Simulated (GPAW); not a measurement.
BeSe (F-43m): ε∞ against the local-field cutoff

The size of the dielectric matrix of BeSe (F-43m) is raised step by step, on the same bands.

It takes space group F-43m (No. 216, cubic). Conventional cell: a = 5.070 Å, b = 5.070 Å, c = 5.070 Å, α = 90.00°, β = 90.00°, γ = 90.00°. Se on site c has 4 Be at 2.20 Å as nearest neighbours. Be on site a is surrounded by 4 Se at 2.20 Å.

Method: GPAW 26.7.0, PBE, RPA, k-mesh 12×12×12, Lorentzian half width 0.15 eV.

Launch of the response step: `OMP_NUM_THREADS=1 python df.py`. The series took 62 s in all, its band step included, on 1 thread of Arm Neoverse V2, with other jobs on the host.

| cutoff (eV) | time of the step (s) | ε∞ |
| --- | --- | --- |
| 40 | 3 | 5.7345 |
| 60 | 4 | 5.6717 |
| 100 | 4 | 5.5620 |
| 150 | 8 | ? |

The number of plane waves grows as cutoff^(3/2); a common extrapolation takes the result as linear in its inverse.

Working, on the rows shown:

| x = cutoff^(−3/2) (eV^−3/2) | y = ε∞ |
| --- | --- |
| 0.00395285 | 5.7345 |
| 0.00215166 | 5.6717 |
| 0.001 | 5.562 |

Means: x̄ = 0.0023682, ȳ = 5.6561. Σ(x − x̄)(y − ȳ) = 0.0002496, Σ(x − x̄)² = 4.430e-06. Slope = 0.0002496 / 4.430e-06 = 56.34; intercept = ȳ − slope · x̄ = 5.5226. The line misses the rows shown by at most 0.028.

Task: What does the fit predict for the withheld row, and how well does it do?

Result: At x = 0.00054433 the line gives y = 5.5533. The run gave 5.5571, so the extrapolation is off by 0.0038, 2 % of the range in the table. The law describes these rows poorly: it misses even the rows shown by over a tenth of the range.

Refitted with all rows, the slope is 55.59 and the intercept 5.525. The line reaches 5.525 at infinite cutoff, 0.6 % from the last run, while the last two runs differ by 0.09 %. ε∞ moves in steps as shells of reciprocal vectors enter, so the limit is good only to about the larger of these. The cell comes from an older database entry, whose edges can be off by a per cent or so. Excitons are left out; PBE gaps are as a rule too small. The values come from a sum over the points of one k-mesh and carry its error, which grows as the direct gap shrinks. Spin-orbit coupling is left out.
